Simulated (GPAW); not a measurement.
# Angle-resolved view of the (110) face of fcc Al (12-atom slab), part 3 of 3

Aim: the bands that angle-resolved photoemission would see on the (110) face of fcc Al (12-atom slab), and the vacuum level.

From the literature, measured:
- Work function, clean Al(110): 4.28 eV (quoted literature experimental value). Quoted in “Microstructure, Corrosion and Mechanical Properties of TiC Particles/Al-5Mg Composite Fillers for Tungsten Arc Welding of 5083 Aluminum Alloy”, 2019, pmc:6766326.

GPAW 26.7.0; DFT, PBEsol, PAW datasets of GPAW, plane waves, scalar-relativistic.

So far, work function, upper face (eV): step 2 (relaxing the atoms) 4.06.

## (3) Layer-resolved bands, DOS and potential (continued)

The planar mean, electrostatic potential oscillates, so the rows of the table below give means over windows of 1.39 Å about each position, cut where the curve ends. Its maxima inside the range that stand out by 2 % of the span (Å: eV): 8.7: -6.53, 10.1: -4.35, 11.6: -5.34, 13.0: -4.71, 14.5: -5.03, 15.9: -4.99, 17.3: -5.03, 18.8: -4.71, 20.1: -5.34, 21.6: -4.35, 23.0: -6.53. Its minima: 8.1: -9.29, 9.3: -9.55, 10.9: -9.31, 12.3: -9.33, 13.7: -9.29, 15.2: -9.34, 16.6: -9.34, 18.1: -9.29, 19.4: -9.33, 20.8: -9.31, 22.4: -9.55, 23.6: -9.29.

From the Fermi level. The planar mean, electrostatic potential by z; means over each step:

```csv
z (Å),"planar mean, electrostatic potential (eV)"
0.69,4.08
2.08,4.08
3.48,4.08
4.87,4.07
6.26,3.51
7.65,-4.15
9.04,-7.92
10.43,-6.67
11.82,-7.25
13.21,-6.83
14.60,-7.03
15.99,-7.01
17.38,-7.01
18.77,-6.78
20.16,-7.26
21.55,-6.51
22.94,-8.10
24.33,-2.32
25.72,3.75
27.11,4.07
28.50,4.08
29.89,4.08
31.28,4.08
```

The DOS has structure finer than the step of the table below, so its rows give means over 0.25 eV, whole bins alone (the curve runs from -12.2 to 1.55 eV). Peaks (eV: height): -4.850: 4.74, -3.650: 5.34, -2.750: 5.35, -2.150: 5.26, -1.450: 5.33, -0.850: 5.92, 0.150: 6.38.

DOS against E, zero at the Fermi level; means over each step:

E (eV), DOS (states/eV/cell) and a bar:
```
   -11.50       0.00 
   -11.25       0.02 
   -11.00       0.24 #
   -10.75       0.60 ###
   -10.50       0.91 #####
   -10.25       1.13 ######
   -10.00       1.35 #######
    -9.75       1.51 ########
    -9.50       1.52 ########
    -9.25       2.01 ##########
    -9.00       1.83 #########
    -8.75       1.94 ##########
    -8.50       2.43 ############
    -8.25       2.20 ###########
    -8.00       2.33 ############
    -7.75       2.79 ##############
    -7.50       2.54 #############
    -7.25       2.46 ############
    -7.00       3.18 ################
    -6.75       2.86 ##############
    -6.50       2.93 ###############
    -6.25       3.38 #################
    -6.00       3.07 ###############
    -5.75       3.24 ################
    -5.50       3.55 ##################
    -5.25       3.23 ################
    -5.00       3.91 ####################
    -4.75       4.07 #####################
    -4.50       3.39 #################
    -4.25       3.70 ###################
    -4.00       3.92 ####################
    -3.75       4.58 #######################
    -3.50       4.69 ########################
    -3.25       3.72 ###################
    -3.00       4.47 #######################
    -2.75       5.09 ##########################
    -2.50       4.30 ######################
    -2.25       5.00 #########################
    -2.00       4.60 #######################
    -1.75       4.20 #####################
    -1.50       5.00 #########################
    -1.25       4.30 ######################
    -1.00       4.89 #########################
    -0.75       5.22 ##########################
    -0.50       4.27 ######################
    -0.25       4.81 ########################
     0.00       5.76 #############################
     0.25       5.95 ##############################
     0.50       5.67 #############################
     0.75       4.79 ########################
     1.00       4.86 ########################
     1.25       5.47 ############################
```

Electrostatic potential energy averaged over the atom's compensation charge by atom:

| atom | electrostatic potential energy averaged over the atom's compensation charge (eV) |
| --- | --- |
| Al1 | -63.2 |
| Al2 | -63.2 |
| Al3 | -63.1 |
| Al4 | -63.1 |
| Al5 | -63.1 |
| Al6 | -63.1 |
| Al7 | -63.1 |
| Al8 | -63.1 |
| Al9 | -63.1 |
| Al10 | -63.1 |
| Al11 | -63.2 |
| Al12 | -63.2 |

States with weight above 0.08 nearest the zero at X of the zone, within the window kept, -8.0 to 1.1 eV (levels that the program groups as degenerate share a row):

| E (eV) | weight, total | weight, top | weight, middle |
| --- | --- | --- | --- |
| -7.91 | 2.00 | 0.39 | 0.62 |
| -7.13 | 2.00 | 0.43 | 0.39 |
| -6.17 | 2.00 | 0.39 | 0.41 |
| -4.94 | 2.00 | 0.34 | 0.53 |
| -3.62 | 2.00 | 0.38 | 0.32 |
| -2.17 | 2.00 | 0.42 | 0.45 |
| -0.60 | 2.00 | 0.44 | 0.38 |
| 1.06 | 2.00 | 0.46 | 0.37 |

States with weight above 0.08 nearest the zero at Γ of the zone, within the window kept, -8.0 to 1.1 eV (levels that the program groups as degenerate share a row):

```csv
E (eV),"weight, total","weight, top","weight, middle"
-2.52,1.00,0.13,0.06
-2.03,1.00,0.20,0.32
-1.51,1.00,0.05,0.45
-1.30,2.00,0.46,0.36
-1.16,1.00,0.12,0.07
-0.61,1.00,0.20,0.31
-0.41,1.00,0.19,0.20
-0.01,1.00,0.27,0.17
0.47,1.00,0.19,0.25
0.76,1.00,0.15,0.29
```

States with weight above 0.08 nearest the zero at Y of the zone, within the window kept, -8.0 to 1.1 eV (levels that the program groups as degenerate share a row):

```csv
E (eV),"weight, total","weight, top","weight, middle"
-6.55,2.00,0.08,0.83
-6.24,2.00,0.26,0.13
-5.71,2.00,0.39,0.64
-4.96,2.00,0.43,0.37
-4.04,2.00,0.36,0.46
-2.90,2.00,0.39,0.45
-1.21,2.00,0.37,0.33
0.08,2.00,0.43,0.47
```

States with weight above 0.08 nearest the zero at S of the zone, within the window kept, -8.0 to 1.1 eV (levels that the program groups as degenerate share a row):

```
E (eV)  weight, total  weight, top  weight, middle
 -3.69           2.00         0.41            0.63
 -3.43           2.00         0.37            0.61
 -2.98           2.00         0.45            0.38
 -2.66           2.00         0.37            0.37
 -2.10           2.00         0.40            0.39
 -1.72           2.00         0.28            0.59
 -1.08           2.00         0.32            0.52
 -0.30           2.00         0.51            0.33
  0.75           2.00         0.29            0.43
  0.93           2.00         0.58            0.16
```

The largest force component on a free atom is 0.066 eV/Å, so the geometry isn't quite at rest for these settings.

## (4) Results

| Property | Result |
| --- | --- |
| work function | 4.08 eV |

**Reading.** The Fermi level of the (110) face of fcc Al (12-atom slab) lies 4.08 eV below the vacuum. No level with weight over 0.3 between −3.0 and 1.1 eV at the labelled points has over 36 % of its weight in the top region and under 6 % in the middle, the test used here for a surface state; levels near these limits can still be surface states of a thicker slab. Against experiment, the work function is 4.08 eV here and 4.28 eV measured (quoted in “Microstructure, Corrosion and Mechanical Properties of TiC Particles/Al-5Mg Composite Fillers for Tungsten Arc Welding of 5083 Aluminum Alloy”, 2019, pmc:6766326), 0.20 eV lower in the calculation.

What the underlying runs cost (GPAW, PBEsol, Al, 12 atoms, cutoff 420 eV), all on 4 MPI ranks of AMD EPYC 7R43 (Zen 3), shared host:

| run | k-mesh | wall time |
| --- | --- | --- |
| relaxation | 8×10×1 | 5.7 min |
| SCF and bands | 10×14×1 | 3.6 min |

[Logs are printed without paths, hosts, clocks, repeated set-up lines and the standing remarks that a program may print on its own settings, such as how far it seeks lower states.]

[Hosts, paths, dates, database ids (printed as entryN), source tags and the programs' standing remarks are cut or masked in the printed files.]

[Maps of the electrostatic potential energy from the unnamed code leave out the sawtooth potential of an applied field or a dipole correction, so their vacuum need not be flat; work functions include it.]
